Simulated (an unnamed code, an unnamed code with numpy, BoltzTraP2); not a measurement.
## MgI2: |S| of electrons against n = N_ionised, fitted and tested on a withheld row

The database entry behind the starting cell has ideal inner coordinates that were not refined, so it need not match the best structure at ambient conditions.

System: MgI2, 1 Mg and 2 I in the cell, space group P-3m1. Cell as run: a = 4.140, b = 4.140, c = 6.880 Å, angles 90.0, 90.0, 120.0°, 3 atoms. From the study “MgI2: polar coupling, polarons and model mobilities”.

Method: DFT LDA, scalar-relativistic, plane waves, PAW (unnamed code). Settings shared by all rows: cutoff 420 eV. The relaxation-time mobilities include in-scattering, computed again from the inputs after a first pass without it. The continuum model cannot tell whether a carrier traps itself on a few atoms, as holes do in many halides and oxides. Two models stand side by side: the polaron model dresses the carrier and counts polar modes alone, while the relaxation-time model keeps the bare mass and adds acoustic and impurity scattering, so their mobilities need not agree. Hellwarth's formula also reads low where kT is well under the phonon energy, by about 3kT/2ħω. These are closed-form models on parabolic, isotropic bands, good for trends.

Parabolic valleys; elastic rates added, polar scattering with in-scattering (Rode's ladder).

Computed values, one withheld:

```
n = N_ionised (cm⁻³)  |S| of electrons (μV/K)
            1.000e15                     1138
            1.000e16                      940
            1.000e17                      747
            1.000e18                      562
            1.000e19                        ?
            1.000e20                      179
```

What |S| of electrons should the row at n = N_ionised = 1.000e19 cm⁻³ hold? Fit a suitable law to the other rows.

**Law.** For a non-degenerate semiconductor the Seebeck coefficient moves by (k/e) ln 10 = 198 μV/K for each decade of carriers, a straight line in log10 n. Only rows with |S| over 200 μV/K (a picked bound, near the onset of degeneracy) and past any maximum of |S| are used. In symbols, S = c0 + c1 log10 n, with |S| of electrons in μV/K.

**Fit.** Least squares on 4 rows: the means are 16.5 for log10 n and 846.75 for the value; the sums about the means are Sxx = 5 and Sxy = -960.5. So c1 = Sxy/Sxx = -192.1 and c0 = 846.75 − c1 × 16.5 = 4016.4.

```
n = N_ionised (cm⁻³)  log10 n  computed     fit  computed − fit
            1.000e15       15      1138  1134.9             3.1
            1.000e16       16       940   942.8            -2.8
            1.000e17       17       747   750.7            -3.7
            1.000e18       18       562   558.6             3.4
```

The slope is -192 μV/K a decade, 97 % of the non-degenerate 198.

**Prediction.** At n = N_ionised = 1.000e19 cm⁻³, log10 n = 19, so the law predicts 366.5 μV/K. The computed value is 370 μV/K, 3.5 above the prediction (1.0 % of it). The row lies beyond the fitted rows, so this is an extrapolation. The miss is about equal to the rms residual of the fit, 3.3.

Measured cost of this study's runs, whether or not they are used above (LDA, MgI2, 3 atoms), all on 2 threads of AMD EPYC 9R45 (Zen 5), shared host:

| program | run | k-mesh | cutoff | dense mesh | runs | wall time |
| --- | --- | --- | --- | --- | --- | --- |
| unnamed code | SCF | 6×6×4 | 420 eV | – | 1 | 0.67 s |
| unnamed code | relaxation of atoms | 6×6×4 | 420 eV | – | 3 | 2.9 to 6 s each |
| unnamed code | SCF, dense-mesh levels and bands, from a saved state | 6×6×4 | 420 eV | 18×18×8 | 1 | 5.8 s |
| unnamed code | SCF and states at listed k-points, from a saved state | 6×6×4 | 420 eV | – | 3 | 1.1 to 4.2 s each |
| BoltzTraP2 | BoltzTraP2 interpolation and integration | – | – | 18×18×8 | 1 | 3.5 s |
| unnamed code | relaxation of atoms and states at listed k-points | 6×6×4 | 420 eV | – | 6 | 2.4 to 4.5 s each |
| unnamed code | DFPT phonons | 6×6×4 | 420 eV | – | 1 | 39 s |

[Launcher and loader lines and one remark on files are left out of these logs.]

[Logs are printed without paths, hosts, clocks, repeated set-up lines and the standing remarks that a program may print on its own settings, such as how far it seeks lower states.]

[Hosts, paths, dates, database ids (printed as entryN), source tags and the programs' standing remarks are cut or masked in the printed files.]
